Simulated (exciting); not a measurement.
The S L₂,₃ edge of atom 2 in SnS, space group Fm-3m, with 6 Sn at 2.90 Å (octahedral, site symmetry m-3m), was computed at 2 levels: exchange and screened direct term (singlet BSE) and independent particles. Common settings: exciting, all-electron LAPW+lo, LDA, 4×4×4 shifted k points, 19 conduction bands, |G+q| up to 3 bohr⁻¹ (2.5 in the exchange term), full RPA screening with nempty = 41, Lorentzian half width 0.45 eV.

Energy from the Kohn–Sham onset, core level to the lowest empty state found on the meshes used; all runs on one relative scale:

```csv
E (eV),run 1,run 2
-2.0,0.01,0.01
-1.5,0.02,0.01
-1.0,0.02,0.01
-0.5,0.05,0.02
0.0,0.08,0.04
0.5,0.10,0.06
1.0,0.11,0.08
1.5,0.11,0.08
2.0,0.11,0.09
2.5,0.12,0.10
3.0,0.13,0.10
3.5,0.11,0.09
4.0,0.10,0.08
4.5,0.10,0.08
5.0,0.11,0.08
5.5,0.12,0.08
6.0,0.14,0.09
6.5,0.17,0.11
7.0,0.20,0.12
7.5,0.24,0.15
8.0,0.30,0.18
8.5,0.37,0.22
9.0,0.45,0.27
9.5,0.52,0.33
10.0,0.57,0.38
10.5,0.61,0.45
11.0,0.58,0.49
11.5,0.53,0.47
12.0,0.48,0.44
12.5,0.45,0.42
13.0,0.47,0.41
13.5,0.51,0.44
14.0,0.56,0.49
14.5,0.54,0.54
15.0,0.52,0.53
15.5,0.52,0.54
16.0,0.50,0.53
16.5,0.49,0.53
17.0,0.48,0.54
17.5,0.47,0.52
18.0,0.47,0.53
18.5,0.43,0.51
```

Q: Which run is which, and why?

Run 1: exchange and screened direct term (singlet BSE); highest local maximum in the window at 10.5 eV. Run 2: independent particles; highest local maximum in the window at 15.6 eV. The attractive direct term pulls weight down: the curves pass 0.09 at 0.3 and 2.0 eV in the order of the runs. Fine structure above the first lines is partly noise of the 64-point mesh.

Wall times in the study that this comes from, which may hold more runs than are used here (exciting, LDA, LAPW, SnS, 2 atoms, k-mesh 4×4×4), on shared hosts:

| run | empty bands | hardware | runs | wall time |
| --- | --- | --- | --- | --- |
| SCF | – | 4 MPI ranks of Arm Neoverse V1 | 2 | 14 to 15 s each |
| core-level BSE | 19 | 4 MPI ranks of Arm Neoverse V1 | 1 | 14 min |
| independent-particle core spectrum, from stored matrix elements | 19 | 4 threads of Arm Neoverse V1 | 1 | 1.5 s |

Each time is that of one step. Some steps read the files of earlier runs, which need not all be listed here.

[Banner, clock and machine lines of the logs are left out without a mark of their own.]

[Logs are printed without paths, hosts, clocks, repeated set-up lines and the standing remarks that a program may print on its own settings, such as how far it seeks lower states.]

[Hosts, paths, dates, database ids (printed as entryN), source tags and the programs' standing remarks are cut or masked in the printed files.]
